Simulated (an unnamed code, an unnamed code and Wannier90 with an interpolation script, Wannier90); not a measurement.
# AlP (F-43m): quasiparticle bands by Wannier interpolation, part 2 of 3

Wanted: quasiparticle gap and band widths of AlP (F-43m) over the whole zone.

unnamed code; LDA, Wannier functions and G0W0, plane waves, PAW. Known limits of the many-body steps: not at the basis limit.

So far. Step 2 (LDA bands): The gap is indirect, with the least direct gap 1.71 eV higher.

The database entry behind the starting cell differs from later determinations by our own check (0.1 to 0.3 % short, probably kX units), so it need not match the best structure at ambient conditions.

**4. Wannier functions by Wannier90 (Al:3s Al:3p P:3p) on 16×16×16**

Localised functions give a small Hamiltonian that interpolates between mesh points at no cost.

This step: maximally localised Wannier functions from the overlaps of LDA states (plane waves, PAW).

File w.win:

```
num_iter = 1200
conv_tol = 1.0e-8
conv_window = 5
dis_num_iter = 4000
dis_conv_tol = 1.0e-8
dis_mix_ratio = 0.7
write_hr = true
use_ws_distance = false
num_print_cycles = 50
! dft wannier90 interface
! projections by site (counted from 0) and shell: 0 3S, 0 3P, 1 3P
! states of the run's bands (counted from 1): 1-14
num_bands = 14
num_wann  = 7
dis_win_min = -0.83
dis_win_max = 17.29
dis_froz_min = -0.83
dis_froz_max = 9.35
guiding_centres = true

begin unit_cell_cart
Ang
                      0.0                   2.7255                   2.7255
                   2.7255                      0.0                   2.7255
                   2.7255                   2.7255                      0.0
end unit_cell_cart

begin atoms_frac
Al                       0.0                      0.0                      0.0
P                       0.75                     0.75                     0.75
end atoms_frac

mp_grid = 16 16 16

[... the mesh's points ...]
```

Started as:

```sh
$ OMP_NUM_THREADS=1 mpirun -n 8 wannier90.x w > wannier90.x.log
```

The program printed:

```text
TEM
                                    ------

                              Lattice Vectors (Ang)
                    a_1     0.000000   2.725500   2.725500
                    a_2     2.725500   0.000000   2.725500
                    a_3     2.725500   2.725500   0.000000

                   Unit Cell Volume:      40.49194  (Ang^3)

                        Reciprocal-Space Vectors (Ang^-1)
                    b_1    -1.152667   1.152667   1.152667
                    b_2     1.152667  -1.152667   1.152667
                    b_3     1.152667   1.152667  -1.152667

 *----------------------------------------------------------------------------*
 |   Site       Fractional Coordinate          Cartesian Coordinate (Ang)     |
 +----------------------------------------------------------------------------+
 | al   1   0.00000   0.00000   0.00000   |    0.00000   0.00000   0.00000    |
 | p    1   0.75000   0.75000   0.75000   |    4.08825   4.08825   4.08825    |
 *----------------------------------------------------------------------------*
                                ------------
                                K-POINT GRID
                                ------------

             Grid size = 16 x 16 x 16      Total points = 4096

 *---------------------------------- MAIN ------------------------------------*
 |  Number of Wannier Functions               :                 7             |
 |  Number of Objective Wannier Functions     :                 7             |
 |  Number of input Bloch states              :                14             |
 |  Output verbosity (1=low, 5=high)          :                 1             |
 |  Timing Level (1=low, 5=high)              :                 1             |
 |  Optimisation (0=memory, 3=speed)          :                 3             |
 |  Length Unit                               :               Ang             |
 |  Post-processing setup (write *.nnkp)      :                 F             |
 |  Using Gamma-only branch of algorithms     :                 F             |
 *----------------------------------------------------------------------------*
 *------------------------------- WANNIERISE ---------------------------------*
 |  Total number of iterations                :              1200             |
 |  Number of CG steps before reset           :                 5             |
 |  Trial step length for line search         :             2.000             |
 |  Convergence tolerence                     :         0.100E-07             |
 |  Convergence window                        :                 5             |
 |  Iterations between writing output         :                50             |
 |  Iterations between backing up to disk     :               100             |
 |  Write r^2_nm to file                      :                 F             |
 |  Write xyz WF centres to file              :                 F             |
 |  Write on-site energies <0n|H|0n> to file  :                 F             |
 |  Use guiding centre to control phases      :                 T             |
 |  Use phases for initial projections        :                 F             |
 |  Iterations before starting guiding centres:                 0             |
 |  Iterations between using guiding centres  :                 1             |
 *----------------------------------------------------------------------------*
 *------------------------------- DISENTANGLE --------------------------------*
 |  Using band disentanglement                :                 T             |
 |  Total number of iterations                :              4000             |
 |  Mixing ratio                              :             0.700             |
 |  Convergence tolerence                     :         1.000E-08             |
 |  Convergence window                        :                 3             |
 *----------------------------------------------------------------------------*
 *-------------------------------- PLOTTING ----------------------------------*
 |  Plotting Hamiltonian in WF basis          :                 T             |
 *----------------------------------------------------------------------------*

 *---------------------------------- K-MESH ----------------------------------*
 +----------------------------------------------------------------------------+
 |                    Distance to Nearest-Neighbour Shells                    |
 |                    ------------------------------------                    |
 |          Shell             Distance (Ang^-1)          Multiplicity         |
 |          -----             -----------------          ------------         |
 |             1                   0.124780                      8            |
 |             2                   0.144083                      6            |
 |             3                   0.203765                     12            |
 |             4                   0.238935                     24            |
 |             5                   0.249560                      8            |
 |             6                   0.288167                      6            |
 |             7                   0.314022                     24            |
 |             8                   0.322180                     24            |
[...]
Number of target bands to extract:    7

                   Unitarised projection of Wannier functions
                   ------------------------------------------
   A_mn = <psi_m|g_n> --> S = A.A^+ --> U = S^-1/2.A
   In dis_project... done
   Using an inner window (linner = T)
   In dis_proj_froz... done

                   Extraction of optimally-connected subspace
                   ------------------------------------------
 +---------------------------------------------------------------------+<-- DIS
 |  Iter     Omega_I(i-1)      Omega_I(i)      Delta (frac.)   |<-- DIS
 +---------------------------------------------------------------------+<-- DIS
       1      31.10656878      27.09991498       1.478E-01    <-- DIS
       2      27.35428986      25.43909499       7.529E-02    <-- DIS
       3      25.66671724      24.40613742       5.165E-02    <-- DIS
      50      21.33640682      21.33645700      -2.352E-06    <-- DIS
     100      21.32864688      21.32862350       1.096E-06    <-- DIS
     150      21.32680020      21.32680063      -1.993E-08    <-- DIS
     200      21.32630164      21.32630667      -2.358E-07    <-- DIS
     250      21.32617409      21.32617797      -1.820E-07    <-- DIS
     300      21.32614285      21.32614515      -1.079E-07    <-- DIS
     350      21.32613563      21.32613688      -5.831E-08    <-- DIS
     400      21.32613416      21.32613480      -3.024E-08    <-- DIS
     450      21.32613395      21.32613428      -1.539E-08    <-- DIS

             <<<      Delta < 1.000E-08  over  3 iterations     >>>
             <<< Disentanglement convergence criteria satisfied >>>

        Final Omega_I    21.32613418 (Ang^2)

 +----------------------------------------------------------------------------+

 Writing checkpoint file w.chk... done

 *------------------------------- WANNIERISE ---------------------------------*
 +--------------------------------------------------------------------+<-- CONV
 | Iter  Delta Spread     RMS Gradient      Spread (Ang^2)      Time  |<-- CONV
 +--------------------------------------------------------------------+<-- CONV

 ------------------------------------------------------------------------------
 Initial State
  WF centre and spread    1  ( -0.000000,  0.000000,  0.000000 )     4.85915837
  WF centre and spread    2  (  0.000000, -0.000000,  0.000000 )     4.81826636
  WF centre and spread    3  ( -0.000000, -0.000000,  0.000000 )     4.81826636
  WF centre and spread    4  (  0.000000, -0.000000,  0.000000 )     4.81826636
  WF centre and spread    5  (  4.088250,  4.088250,  4.088250 )     3.12188407
  WF centre and spread    6  (  4.088250,  4.088250,  4.088250 )     3.12188407
  WF centre and spread    7  (  4.088250,  4.088250,  4.088250 )     3.12188407
  Sum of centres and spreads ( 12.264750, 12.264750, 12.264750 )    28.67960966

      0     0.287E+02     0.0000000000       28.6796096580       8.24  <-- CONV
        O_D=      0.3844664 O_OD=      6.9690091 O_TOT=     28.6796097 <-- SPRD
 ------------------------------------------------------------------------------
 Cycle:      1
  WF centre and spread    1  ( -0.000000, -0.000000,  0.000000 )     4.77462175
  WF centre and spread    2  (  0.000000, -0.000000,  0.000000 )     4.77847077
  WF centre and spread    3  ( -0.000000, -0.000000,  0.000000 )     4.77847077
[...]
Sum of centres and spreads ( 12.264750, 12.264750, 12.264750 )    28.37409906

      1    -0.306E+00     0.1928102532       28.3740990569       8.29  <-- CONV
        O_D=      0.3621905 O_OD=      6.6857743 O_TOT=     28.3740991 <-- SPRD
 Delta: O_D= -0.2227584E-01 O_OD= -0.2832348E+00 O_TOT= -0.3055106E+00 <-- DLTA
 ------------------------------------------------------------------------------
 Cycle:     50
[...]
Sum of centres and spreads ( 12.264750, 12.264750, 12.264750 )    27.51350482

     50    -0.887E-05     0.0012601353       27.5135048174      10.15  <-- CONV
        O_D=      0.4052522 O_OD=      5.7821185 O_TOT=     27.5135048 <-- SPRD
 Delta: O_D= -0.1637236E-05 O_OD= -0.7232488E-05 O_TOT= -0.8869724E-05 <-- DLTA
 ------------------------------------------------------------------------------

             <<<     Delta < 1.000E-08  over  5 iterations     >>>
             <<< Wannierisation convergence criteria satisfied >>>

 Final State
[...]
WF centre and spread    3  ( -0.000000, -0.000000,  0.000000 )     4.72370665
  WF centre and spread    4  ( -0.000000, -0.000000,  0.000000 )     4.72370665
  WF centre and spread    5  (  4.088250,  4.088250,  4.088250 )     3.00468208
  WF centre and spread    6  (  4.088250,  4.088250,  4.088250 )     3.00468208
  WF centre and spread    7  (  4.088250,  4.088250,  4.088250 )     3.00468208
  Sum of centres and spreads ( 12.264750, 12.264750, 12.264750 )    27.51345071

         Spreads (Ang^2)       Omega I      =    21.326134177
        ================       Omega D      =     0.404833199
                               Omega OD     =     5.782483335
    Final Spread (Ang^2)       Omega Total  =    27.513450711
 ------------------------------------------------------------------------------

 Writing checkpoint file w.chk... done

 *---------------------------------------------------------------------------*
 |                               PLOTTING                                    |
 *---------------------------------------------------------------------------*

 All done: wannier90 exiting
```

Numbers from this step:

```
gauge-invariant spread     : 21.33 Å²
diagonal spread            : 0.4048 Å²
off-diagonal spread        : 5.782 Å²
total spread               : 27.51 Å²
disentanglement steps      : 484
r.m.s. interpolation error : 0.003509 eV
r.m.s. error near the gap  : 0.004480 eV
```

Near the gap the model misses directly solved bands by 4.5 meV r.m.s. and by 27 meV at most in the window tested. This tests the starting bands, not the corrections carried with them.

Wannier functions, by row:

| function | x (Å) | y (Å) | z (Å) | spread (Å²) | nearest atom | distance (Å) |
| --- | --- | --- | --- | --- | --- | --- |
| 1 | 0 | 0 | 0 | 4.328 | Al1 | 0 |
| 2 | 0 | 0 | 0 | 4.724 | Al1 | 0 |
| 3 | 0 | 0 | 0 | 4.724 | Al1 | 0 |
| 4 | 0 | 0 | 0 | 4.724 | Al1 | 0 |
| 5 | 4.088 | 4.088 | 4.088 | 3.005 | P2 | 0 |
| 6 | 4.088 | 4.088 | 4.088 | 3.005 | P2 | 0 |
| 7 | 4.088 | 4.088 | 4.088 | 3.005 | P2 | 0 |

Frozen up to 4.44 eV; above it the model need not follow the bands. The electronic bands at the labelled points (eV, zero at the valence-band top):

```
    point  band 2  band 3  band 4  band 5  band 6  band 7  band 8
        Γ    0.00    0.00    0.00    3.15    4.48    4.48    4.48
  halfway   -2.93   -1.30   -1.30    2.74    3.96    7.00    7.00
        X   -5.37   -2.12   -2.12    1.44    2.33   10.92   10.92
  halfway   -5.28   -2.72   -2.03    1.82    3.08    9.88   10.31
        U   -5.08   -3.48   -1.75    2.30    5.27    8.45    9.19
jump to K   -5.08   -3.48   -1.75    2.30    5.27    8.45    9.19
  halfway   -3.47   -1.98   -0.42    4.20    5.20    5.45    6.26
        Γ    0.00    0.00    0.00    3.15    4.48    4.48    4.48
  halfway   -3.22   -0.45   -0.45    3.20    5.17    5.17    6.95
        L   -5.60   -0.77   -0.77    2.68    4.76    4.76    8.18
  halfway   -5.23   -2.64   -1.51    3.85    4.42    6.98    8.37
        W   -4.97   -3.23   -2.86    4.22    5.86    6.27    8.79
  halfway   -5.20   -2.69   -2.54    2.53    3.47    8.60   10.47
        X   -5.37   -2.12   -2.12    1.44    2.33   10.92   10.92
```

The same for Kohn-Sham, solved directly:

| point | band 2 | band 3 | band 4 | band 5 | band 6 | band 7 | band 8 |
| --- | --- | --- | --- | --- | --- | --- | --- |
| Γ | 0.00 | 0.00 | 0.00 | 3.15 | 4.48 | 4.48 | 4.48 |
| X | -5.37 | -2.12 | -2.12 | 1.44 | 2.33 | 10.92 | 10.92 |
| U | -5.08 | -3.48 | -1.75 | 2.30 | 5.01 | 8.37 | 8.62 |
| K | -5.08 | -3.48 | -1.75 | 2.30 | 5.01 | 8.37 | 8.62 |
| Γ | 0.00 | 0.00 | 0.00 | 3.15 | 4.48 | 4.48 | 4.48 |
| L | -5.60 | -0.77 | -0.77 | 2.68 | 4.73 | 4.73 | 8.08 |
| W | -4.97 | -3.23 | -2.86 | 4.22 | 5.86 | 6.01 | 6.27 |
| X | -5.37 | -2.12 | -2.12 | 1.44 | 2.33 | 10.92 | 10.92 |

The first set of electronic bands as a text plot (rows in eV, shown from -5.6 to 4.5 only):

```
    4.3 |++  ++                 ++++++++            +++  ++++
    3.9 |  +   +        +      +    +                ++++    +
    3.4 | + +   +            ++      +  ++++        +       +
    3.0 |+   ++  +     +    +         ++    +++   ++         ++
    2.6 |      +  +++ +    +                   +++             ++
    2.2 |       ++   +  +++                                   +
    1.8 |         ++   +                                       +
    1.3 |           +++                                         +
    0.9 |
    0.5 |
    0.1 |**                       ********
   -0.3 | **                    **  **  * ****
   -0.8 |  **                ***  **     *    ******
   -1.2 |    ***            *       *              ***
   -1.6 |   *   **        **     *        *         * **
   -2.0 |    **   ********      * **                 *  *      **
   -2.4 |             *        *           *          *      ***
   -2.9 |      *       **    **  *                     * *****
   -3.3 |                ** *   *           *           ****
   -3.7 |       *          *
   -4.1 |        *             *             *
   -4.5 |                    **               *
   -5.0 |         **     ****                  *       *******
   -5.4 |           *****                       *******       ***
         Γ           X  U|K            Γ         L        W     X
```

(Continued in part 3 of 3.)

[Paths, hosts, dates, memory and timing lines, banners, echoed tables and standing remarks are left out of the program output.]

[Logs are printed without paths, hosts, clocks, repeated set-up lines and the standing remarks that a program may print on its own settings, such as how far it seeks lower states.]

[Runs of the session that timed out or met a known fault of the program may be left out.]

[Hosts, paths, dates, database ids (printed as entryN), source tags and the programs' standing remarks are cut or masked in the printed files.]
